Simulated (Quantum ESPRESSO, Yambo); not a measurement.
# Excitons of WO3 (P4/nmm) on ever denser meshes, part 4 of 4

Aim: the absorption spectrum of WO3 (P4/nmm) with electron-hole interaction, and what each part of the kernel does.

Quantum ESPRESSO 7.5 and Yambo 5.3.0; PBEsol and many-body steps on it, plane waves. Known limits of the many-body steps: not at the basis limit; no spin-orbit coupling; coarse k mesh; bindings not settled in the k mesh.

So far. Step 17 (Empty states on the mesh, 4×4×6 mesh, 73 bands): On this mesh the gap is 0.586 eV.

The database entry behind the starting cell lists a temperature of 1200 K, so it need not match the best structure at ambient conditions.

### Step 19. k mesh (4×4×6)

This step: Bethe-Salpeter equation on PBEsol with a scissors shift, plane waves, norm-conserving pseudopotentials.

bse15.in

```
optics
bss
bse
em1s
dipoles
rim_cut
RandQpts= 1000000
RandGvec= 1 RL
Chimod= "HARTREE"
BSKmod= "SEX"
BSEmod= "resonant"
BSSmod= "d"
BSENGexx= 30 Ry
BSENGBlk= 4 Ry
% BSEQptR
 1 | 1 |
%
% BSEBands
 23 | 38 |
%
% BEnRange
 0 | 5 | eV
%
% BDmRange
 0.1 | 0.1 | eV
%
BEnSteps= 101
% BLongDir
 1 | 0 | 0 |
%
% BndsRnXs
 1 | 73 |
%
NGsBlkXs= 4 Ry
% LongDrXs
 1 | 1 | 1 |
%
% KfnQP_E
 1.128 | 1.0 | 1.0 |
%
WRbsWF
```

Launch:

```
> OMP_NUM_THREADS=1 mpirun -n 4 yambo -F bse15.in -J bse15 -C bse15 > bse15.log
```

The log of the run:

```text
 Yambo, version 5.3.0

 [02] CORE Variables Setup
 =========================

  [... cell, symmetries and grids as in the set-up ...]

  [02.05] Energies & Occupations
  ==============================

  [X] === General ===
  [X] Electronic Temperature                        :  0.000000  0.000000 [eV K]
  [X] Bosonic    Temperature                        :  0.000000  0.000000 [eV K]
  [X] Finite Temperature mode                       : no
  [X] El. density                                   :  0.57836E+24 [cm-3]
[...]
[08.01.04] Independent Particles properties @q1
   ===============================================

   ==========================================================

   [BSE] Exchange components :  2109
   [BSE] Correlation components :   113   391

    [08.01.05.01] Screened interaction header I/O
    =============================================

    [08.01.05.02] Main kernel loop
    ==============================

    [08.01.05.03] Wave-Function Phases
    ==================================

    [BSE] WF phases found       :  50.81380 [o/o]

   [08.01.06] BSE solver(s) @q1
   ============================

   [08.01.07] Diago Solver @q1
   ===========================

 [11] Game Over & Game summary
```

This step gave:

```
transitions in the window                                      : 5760
direct gap of the transition levels                            : 1.722 eV
lowest state                                                   : 1.289 eV
first strong exciton (over a fiftieth of the strongest listed) : 1.773 eV
binding of the lowest state below the direct gap               : 0.4324 eV
Coulomb term of one mesh cell                                  : 0.2499 eV
```

The binding is 1.7 times the screened Coulomb term of one mesh cell (0.25 eV), so it is not shown settled.

The lowest state lies at 1.289 eV, 0.432 eV under the direct gap.

The window of bands is narrower than in the first exciton run, so this row is not like for like with it.

The program warns that the window of bands cuts a degenerate level, which breaks the symmetry of states and spectrum.

### Step 20. The runs together

| run | mesh | transitions | broadening (eV) | direct gap (eV) | lowest state (eV) | binding (eV) | mesh cell's term (eV) | tallest peak (eV) | height |
| --- | --- | --- | --- | --- | --- | --- | --- | --- | --- |
| excitons | 2×2×4 | 2048 | 0.1 | 1.722 | 1.036 | 0.685 | 0.272 | 2.20 | 87.3 |
| levels from G0W0 | 2×2×4 | 1056 | 0.1 | 1.721 | 1.038 | 0.684 | 0.272 | 2.30 | 84.1 |
| triplet (no exchange term) | 2×2×4 | 1056 | 0.1 | 1.722 | 1.011 | 0.711 | 0.272 | - | - |
| field along z | 2×2×4 | 2048 | 0.1 | 1.722 | - | - | - | 6.00 | 8.73 |
| beyond Tamm-Dancoff | 2×2×4 | 1056 | 0.1 | 1.722 | 1.037 | 0.685 | 0.272 | 2.20 | 83.7 |
| finite momentum (q 2) | 2×2×4 | 960 | 0.1 | - | 1.038 | - | - | - | - |
| finite momentum (q 3) | 2×2×4 | 960 | 0.1 | - | 1.038 | - | - | 4.75 | 1.52 |
| RPA with local fields (no direct term) | 2×2×4 | 2048 | 0.1 | 1.722 | - | - | - | 2.95 | 75.8 |
| k mesh (4×4×4) | 4×4×4 | 7680 | 0.1 | 1.722 | - | - | - | 2.50 | 25.2 |
| k mesh (4×4×6) | 4×4×6 | 5760 | 0.1 | 1.722 | 1.289 | 0.432 | 0.250 | 2.45 | 26.3 |

### Step 21. Outcome

```yaml
excitons: lowest state 1.036 eV
levels_from_g0w0: lowest state 1.038 eV
triplet_no_exchange_term: lowest state 1.011 eV
field_along_z: tallest peak 6.0 eV
beyond_tamm_dancoff: lowest state 1.037 eV
finite_momentum_q_2: lowest state 1.038 eV (not settled in the k mesh)
finite_momentum_q_3: lowest state 1.038 eV (not settled in the k mesh)
rpa_with_local_fields_no_direct_term: tallest peak 3.0 eV
k_mesh_4x4x4: tallest peak 2.5 eV
k_mesh_4x4x6: lowest state 1.289 eV (not settled in the k mesh)
```

**Reading.** On the 2×2×4 mesh the lowest exciton lies at 1.036 eV, 0.685 eV below the direct gap; one cell of the mesh carries a screened Coulomb term of 0.27 eV by a cubic estimate, rough for this lattice, so this binding is not shown settled. That state is dark or weak; the first strong one lies at 1.702 eV. Bindings below are those of the lowest state. Levels from G0W0, against «excitons (2×2×4)»: the lowest state stays within 0.01 eV (keys changed: BSEBands, BEnRange, KfnQP_E, BEnSteps and the band window). Triplet (no exchange term), against «excitons (2×2×4)»: the lowest state moves by −0.026 eV (keys changed: BSEBands, BSENGexx, BEnRange, BEnSteps and the band window). Triplets are dark. Field along z, against «excitons (2×2×4)»: the tallest peak goes from 2.20 eV to 6.00 eV (keys changed: BSSmod, BSHayTrs and BLongDir). Beyond Tamm-Dancoff, against «excitons (2×2×4)»: the lowest state stays within 0.01 eV (keys changed: BSEBands, BSEmod, BEnRange, BEnSteps and the band window). Finite momentum (q 2), against «excitons (2×2×4)»: the lowest state stays within 0.01 eV (keys changed: BSEBands, BSEQptR, BEnRange, BEnSteps and the band window). Finite momentum (q 3), against «excitons (2×2×4)»: the lowest state stays within 0.01 eV (keys changed: BSEBands, BSEQptR, BEnRange, BEnSteps and the band window). RPA with local fields (no direct term), against «excitons (2×2×4)»: the tallest peak goes from 2.20 eV to 2.95 eV (keys changed: BSKmod, BSSmod and BSHayTrs). k mesh (4×4×4), against «excitons (2×2×4)»: the tallest peak goes from 2.20 eV to 2.50 eV (keys changed: BndsRnXs, NGsBlkXs, BSEBands, BSENGBlk, BSSmod, BEnRange, BSHayTrs, BEnSteps, the mesh and the band window). k mesh (4×4×6), against «k mesh (4×4×4)»: the tallest peak goes from 2.50 eV to 2.45 eV (keys changed: BSEBands, BSSmod, BEnRange, BSHayTrs, BEnSteps, the mesh and the band window). A rigid shift treats all transitions alike. In the G0W0 table the openings from the upper filled bands to the empty bands at the same k run from +1.13 to +1.93 eV (median +1.39), where the shift is +1.13 eV, so peaks stand off by such differences. Lines within a few meV of each other can be one level split by numerical noise, or distinct levels. Screening is static and electronic alone, and only transitions inside the band window count. The 2×2×4 mesh is coarse for this cell, which bears on the long-range parts of exchange and screening. The many-body steps are scalar-relativistic: spin-orbit coupling is not in them.

[Paths, hosts, dates, memory and timing lines, banners, echoed tables and standing remarks are left out of the program output.]

[Logs are printed without paths, hosts, clocks, repeated set-up lines and the standing remarks that a program may print on its own settings, such as how far it seeks lower states.]

[Runs of the session that timed out or met a known fault of the program may be left out.]

[Hosts, paths, dates, database ids (printed as entryN), source tags and the programs' standing remarks are cut or masked in the printed files.]
